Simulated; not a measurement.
# Angle-resolved view of the (111) face of rock-salt YSe (12-atom slab)

Aim: the bands that angle-resolved photoemission would see on the (111) face of rock-salt YSe (12-atom slab), and the vacuum level.

Main program and level: unnamed code; DFT, LDA, plane-wave PAW, default files, scalar-relativistic.

## (1) The structure

Symmetry: Fm-3m, No. 225, cubic system. Conventional cell: a = 5.703 Å, b = 5.703 Å, c = 5.703 Å, α = 90.00°, β = 90.00°, γ = 90.00°. Y has 6 Se at 2.85 Å nearest. Nearest to Se lie 6 Y at 2.85 Å. Farther neighbours and most contacts between anions are not listed.

## (2) The crystal that the slab is cut from

The crystal itself, as given and without relaxation, is the reference for what the surface changes.

Input file input.yaml:

```yaml
crystal:
  lattice:
    - [0.0, 2.8515, 2.8515]
    - [2.8515, 0.0, 2.8515]
    - [2.8515, 2.8515, 0.0]
  atoms:
    - { symbol: "Y", position: [0.5, 0.5, 0.5] }
    - { symbol: Se, position: [0.0, 0.0, 0.0] }
kpoints:
  mp_grid: { grid: [8, 8, 8] }
scf:
  occupations: { method: fermi_dirac, width: 0.02 }
  n_extra_bands: 12
hamiltonian:
  xc: lda
  pseudopotentials: { kind: paw }
output:
  forces: true
  stress: true
  dos:
    projected: true
    de: 0.05
    e_range: [-30, 12]
    nscf_kmesh: { grid: [12, 12, 12] }
```

Run with:

```
> dft run input.yaml --threads 4 --pin off --max-ram 14336MiB --backend cpu --events-out ev --progress --plain --runs-dir out
```

Numbers of over 12 decimals in the logs are rounded to 6 here.

The program printed:

```text
scf.n_extra_bands = 12 over 14 filled bands (N_el = 27.0): the run solves 26 bands
Engine: dft, aarch64-unknown-linux-gnu
Pseudopotentials: kind: paw
Pseudopotential: Y, paw, valence charge 11, recommended cutoff 420 eV (normal), Y.paw
Pseudopotential: Se, paw, valence charge 16, recommended cutoff 420 eV (normal), Se.paw
Functional definition: SPW92
  exchange = slater_x
  correlation = pw_c
Crystal: 2 atoms, lattice volume = 46.371 Å³
Basis set: ecut = 420 eV, 893 PW (Γ)
Bands: 26, of which v1, the nominal top of the filled ones, is band 14 counted from 1 (13 counted from 0)
Symmetry: 48 space group operations
Space group: Fm-3m (ITA 225), of the structure as read, at distance tolerance 3.6e-5 Å
k-points: 29 of 512
Non-local potential: Y, projectors of the file, l = 0: 3, l = 1: 2, l = 2: 2, l = 3: 1
Non-local potential: Se, projectors of the file, l = 0: 2, l = 1: 2, l = 2: 3, l = 3: 1
PAW form: soft (Blöchl's): semilocal exchange-correlation on the pseudo side does not see the compensation charge
PAW frozen core: Y, regenerated for the run's functional, and the local potential with it (the file was generated under x = pbe(κ = 0.804, μ = 0.219515), c = pbe(β = 0.066725))
PAW frozen core: Se, regenerated for the run's functional, and the local potential with it (the file was generated under x = pbe(κ = 0.804, μ = 0.219515), c = pbe(β = 0.066725))
PAW one-centre angular grid: Y, 590 points (default); XC on 64 Gauss nodes
PAW one-centre angular grid: Se, 590 points (default); XC on 64 Gauss nodes
Initial density: superposition of atomic densities (neutral atoms: chi_scale 0, normalization atom), corrected by the library's trained network
Initial wavefunctions: pseudopotential atomic-orbital guess
Functional: x = slater, c = lda
SCF iter   1: F=—  HF=-9132.629903 eV  |F-HF|=—  |Δ(HF+E_count)|=         —  Δρ=5.26e-3  dr2=4.08e-3  ethr=1.77e-3  ⟨swp⟩=6.2  Hψ=3726  notcnv=0  defer=11
preconditioner: auto → none  [insulator: Δε(μ)=0.082 eV  Ē_g=13.847 eV  σ=0.020 eV  W_gap=0.50  n_scr=14 (ndim 8)  ℏωp=16.4 eV  f_vac=0.000  D(μ)=2.07/eV (n_scr^D=14)  ε∞_Penn≈2.4]
SCF iter   2: F=—  HF=-9132.628359 eV  |F-HF|=—  |Δ(HF+E_count)|=   1.54e-3  Δρ=2.39e-3  dr2=7.72e-4  ethr=1.51e-5  ⟨swp⟩=2.0  Hψ=1128  notcnv=0  defer=102
SCF iter   3: F=—  HF=-9132.628249 eV  |F-HF|=—  |Δ(HF+E_count)|=   1.11e-4  Δρ=2.40e-4  dr2=1.20e-5  ethr=2.86e-6  ⟨swp⟩=3.0  Hψ=852  notcnv=0  defer=102
SCF iter   4: F=—  HF=-9132.628243 eV  |F-HF|=—  |Δ(HF+E_count)|=   5.47e-6  Δρ=4.34e-5  dr2=1.29e-6  ethr=4.43e-8  ⟨swp⟩=2.0  Hψ=962  notcnv=0  defer=102
iter 5 did not close the SCF: its close was put off for the readings that it lacked (scf_convergence_deferred on its scf_iter line)
SCF iter   5: F=-9132.628242 eV  HF=-9132.628242 eV  |F-HF|=7.36e-8  |Δ(HF+E_count)|=   9.18e-7  Δρ=1.06e-5  dr2=8.72e-8  ethr=4.77e-9  ⟨swp⟩=2.0  Hψ=968  notcnv=0  defer=102
SCF iter   6: F=-9132.628242 eV  HF=-9132.628242 eV  |F-HF|=8.42e-10  |Δ(HF+E_count)|=   3.04e-8  Δρ=2.19e-6  dr2=1.20e-9  ethr=3.23e-10  ⟨swp⟩=6.2  Hψ=3253  notcnv=0
SCF 1 converged in 6 iterations: F = -9132.628242 eV  dr2 = 1.20e-9
  greatest PAW one-centre occupation: 1.000 electrons in one spin orbital (limit 2), on the Se atom at site 1 (counted from 0), in its partial waves of l = 2
NSCF: frozen V_eff on 72 k-points
SCF converged after 6 iterations
Free energy (F): -9132.628242 eV
Harris-Foulkes:  -9132.628242 eV  (|F-HF|=8.42e-10)
Internal energy: -9132.625535 eV  (E = F + TS)
E sigma→0 (E₀):  -9132.626888 eV
Entropy (-TS):   -0.002707 eV (-1.354 meV/atom)
Fermi energy:    12.717011 eV
--- Per-component energies (eV) ---
  E_band       = -434.691829
  E_kinetic    = 429.028645
  E_local      = -2880.809168  (includes V_loc(G=0)·N_el)
  E_nonlocal   = -535.860464
  E_hartree    = 1348.067816
  E_xc         = -278.022275
  E_vxc        = -300.634664  (∫ρ·V_xc dr)
  E_paw        = -4551.156267  (= ΣΔE_a)
  E_vpaw       = 157.447840  (= ΣTr[D̂ρ^β])
  E_aug_tail   = -0.000596  (compensation charges beyond the density's cutoff)
  E_ewald      = -2666.420173
  E_core_change = 2.546948  (= ΣΔE_core)
  E_smearing   = -0.002707  (= −TS)
  E_closure    = -0.000000  (closes the sum)
  Σ components = -9132.628242   (vs F -9132.628242, Δ=0.00e0)
--- Forces (eV/Å), atoms counted from 1 ---
  atom   1  Y      0.00000000    -0.00000000    -0.00000000
  atom   2  Se     0.00000000    -0.00000000    -0.00000000
  max |Σ_I F_I| component: 4.36e-29 eV/Å
--- Stress (GPa, compression-positive) ---
       -2.710547       0.000000      -0.000000
        0.000000      -2.710547       0.000000
        0.000000       0.000000      -2.710547
  P = ⅓ Tr σ = -2.7105 GPa (-27.105 kbar)
--- Band table (eV; the first three rows and the last of 29) ---
  k-point 0: bands = [... 10 lower, 9.7836, 9.7836, 9.7836, 12.5129, 12.5129, 12.5129, 13.3124, 13.3124, ... 8 higher]
  k-point 1: bands = [... 10 lower, 8.8383, 9.3267, 9.3267, 12.6676, 12.7957, 12.7957, 14.0276, 14.0276, ... 8 higher]
  k-point 2: bands = [... 10 lower, 7.3770, 8.5832, 8.5832, 12.9544, 13.4929, 13.4929, 15.6158, 15.6158, ... 8 higher]
  k-point 28: bands = [... 10 lower, 7.5823, 7.7148, 7.7148, 13.5844, 13.5844, 15.0643, 15.6919, 15.9661, ... 8 higher]
```

It took 1.4 s on 4 threads of Arm Neoverse V1, shared host; peak memory 0.33 GiB; 4.7 s of CPU time.

Numbers from this step:

```yaml
free_energy: -9132.6282 eV
energy_at_zero_smearing: -9132.6269 eV
smearing_term_ts: 0.002707 eV
fermi_energy: 12.72 eV
symmetry_operations: 48
pressure: -2.711 GPa
zero_of_energy: Fermi level
share_of_occupied_states_in_no_projected_shell: 0.0044 of the occupied states in the window
dos_at_the_fermi_level: 1.023 states/eV/cell
```

Recipe: projected DOS times atomic cross section and asymmetry factor (unpolarised light, 60° from the beam), occupied states only, Fermi edge at 77 K, a Lorentzian width of 0.2 eV growing by 0.03 eV per eV of binding energy, and a resolution of 0.45 eV. Curves are cut 10 eV under the photon energy, above any shell that the free atom's threshold puts out of reach, or at the lower edge of the window: 11.2 eV at 21.2 eV, 25.2 eV at 40.8 eV, 25.2 eV at 900 eV, 25.2 eV at 1486.7 eV and 25.2 eV at 8047.8 eV. Matrix elements of the solid and inelastic losses aren't modelled, nor non-dipole terms, which matter above 3 keV.

Share of each shell in the spectrum's area (%), by photon energy:

```
shell  21.2 eV  40.8 eV  900 eV  1486.7 eV  8047.8 eV
 Y 4p      0.0     73.0    64.3       66.6       63.1
 Y 4d     46.9     15.2     7.8        5.0        0.9
Se 4s      0.0      1.8     9.0       10.2       21.8
Se 4p     53.0      9.6    18.4       17.7       13.0
```

Cross sections used, in Mb an electron:

```
shell  21.2 eV  40.8 eV  900 eV  1486.7 eV  8047.8 eV
 Y 4p        -     0.84  0.0055     0.0021     2.9e-5
 Y 4d      4.2     0.46  0.0017     4.0e-4     1.0e-6
Se 4s        -    0.075  0.0026     0.0011     3.3e-5
Se 4p      2.0     0.14  0.0020     6.9e-4     7.5e-6
```

At the Fermi level the DOS is 1.02 states/eV a cell, and on the broadened curves Y 4d holds 82 % of the total there.

(Part 1 of 5 ends here.)

[Logs are printed without paths, hosts, clocks, repeated set-up lines and the standing remarks that a program may print on its own settings, such as how far it seeks lower states.]

[Hosts, paths, dates, database ids (printed as entryN), source tags and the programs' standing remarks are cut or masked in the printed files.]

[Maps of the electrostatic potential energy from the program leave out the sawtooth potential of an applied field or a dipole correction, so their vacuum need not be flat; work functions include it.]
